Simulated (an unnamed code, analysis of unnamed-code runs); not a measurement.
**Can an added hole hop between V atoms in VSO5 (P4/n)?**

The cell holds 56 atoms: 8 V, 8 S and 40 O. Its edges and angles: a = 8.875 Å, b = 8.875 Å, c = 8.095 Å, α = 90.0°, β = 90.0°, γ = 90.0°. It derives from VSO5 (space group P4/n). Nearest the centre at fractional (0.750, 0.750, 0.440): O14 at 0.54 Å, V4 at 2.11 Å, V32 at 2.15 Å, O40 at 2.56 Å, O48 at 2.56 Å, O38 at 2.56 Å, O46 at 2.56 Å, O12 at 3.07 Å. The cell carries charge +1.

- method: plane-wave PAW DFT, PBEsol+U; relaxation of all atoms of a supercell at fixed charge in a uniform background; PAW set soft_1 (and 3 further levels or steps)
- program: the unnamed code and analysis of the unnamed code runs 0.2.0
- settings of one run: cutoff 420 eV, 1×1×1 k-mesh, smearing width 0.01 eV, sites (31, 3), host order antiferromagnetic in the unit cell, high spin, PAW set soft 1, cell from the host's, relaxed in a run of its own, Hubbard terms V d U_eff 5 eV
- cost: 14 runs, 40 s in all on 1 × NVIDIA GB200 with 32 threads of Arm Neoverse V2, shared host (the runs of this entry)
- notes: The cell carries charge +1 in a uniform background. The run is spin-polarised, with a total moment of 1.00 μB a cell (absolute 10.24). One k-point samples the zone, so gaps and level spacings can miss the band edges. A straight line need not be the lowest path, so the true barrier at this U can be lower, or higher if the ends can still break their symmetry. The magnetic order was assumed and need not be the ground state. The total moment is locked, so a carrier of the other spin direction was not tried. Limits: sampling at the zone centre alone can move energies of charged and open-shell states by tenths of an eV or more in cells of this size; the images are only 8.1 Å apart; gap and trapping depend on the U chosen (V d 5.0 eV).
- barrier forward: 0.32 eV
- barrier backward: 0.32 eV
- distance of the two sites without the carrier: 4.05 Å
- carrier at the midpoint: on one site

On this line the hole must cross 0.32 eV to hop 4.05 Å; both ends have the same energy within 0.005 eV. At the midpoint the lowest state found keeps the carrier on one site.

### MnGeO3 (C2/c): does an added hole stay on Mn?

The cell holds 80 atoms: 16 Mn, 16 Ge and 48 O. Cell: a = 10.695 Å, b = 10.289 Å, c = 13.613 Å, α = 50.9°, β = 58.5°, γ = 80.9°. It derives from MnGeO3 (space group C2/c). Nearest the centre at fractional (0.580, 0.670, 0.330): O33 at 1.39 Å, O39 at 1.39 Å, Mn11 at 1.74 Å, Mn13 at 1.75 Å, O61 at 2.62 Å, O59 at 2.62 Å, Mn2 at 2.64 Å, Mn3 at 2.65 Å. The cell carries charge +1.

- method: plane-wave PAW DFT, PBEsol+U; relaxation of all atoms of a supercell at fixed charge in a uniform background; PAW set soft_1 (and 2 further levels or steps)
- program: the unnamed code and analysis of the unnamed code runs 0.2.0
- settings of one run: cutoff 420 eV, 1×1×1 k-mesh, smearing width 0.01 eV, sites (12, 10), host order antiferromagnetic in the unit cell, high spin, PAW set soft 1, cell from the host's, relaxed in a run of its own, Hubbard terms Mn d U_eff 4.5 eV
- cost: 2 runs, 21 s in all on 1 × NVIDIA GB200 with 32 threads of Arm Neoverse V2, shared host (the runs of this entry)
- notes: The cell carries charge +1 in a uniform background. The run is spin-polarised, with a total moment of 1.00 μB a cell (absolute 77.74). One k-point samples the zone, so gaps and level spacings can miss the band edges. Limits: sampling at the zone centre alone can move energies of charged and open-shell states by tenths of an eV or more in cells of this size; gap and trapping depend on the U chosen (Mn d 4.5 eV).
- carrier trapped on the chosen site: no
- size of the moment change on that site: 0.00 μB

With PBEsol+U (4.5 eV) (Mn d 4.5 eV) the hole does not stay on the chosen Mn atom: it is spread over about 17 atoms in effect, so no hop between such sites was computed. The magnetic order was assumed and need not be the ground state; parallel spins on neighbours help a carrier to spread. The search for lower electronic states was switched off. Another U, a hybrid or another start may give another answer.

[Hosts, paths, dates, database ids (printed as entryN), source tags and the programs' standing remarks are cut or masked in the printed files.]
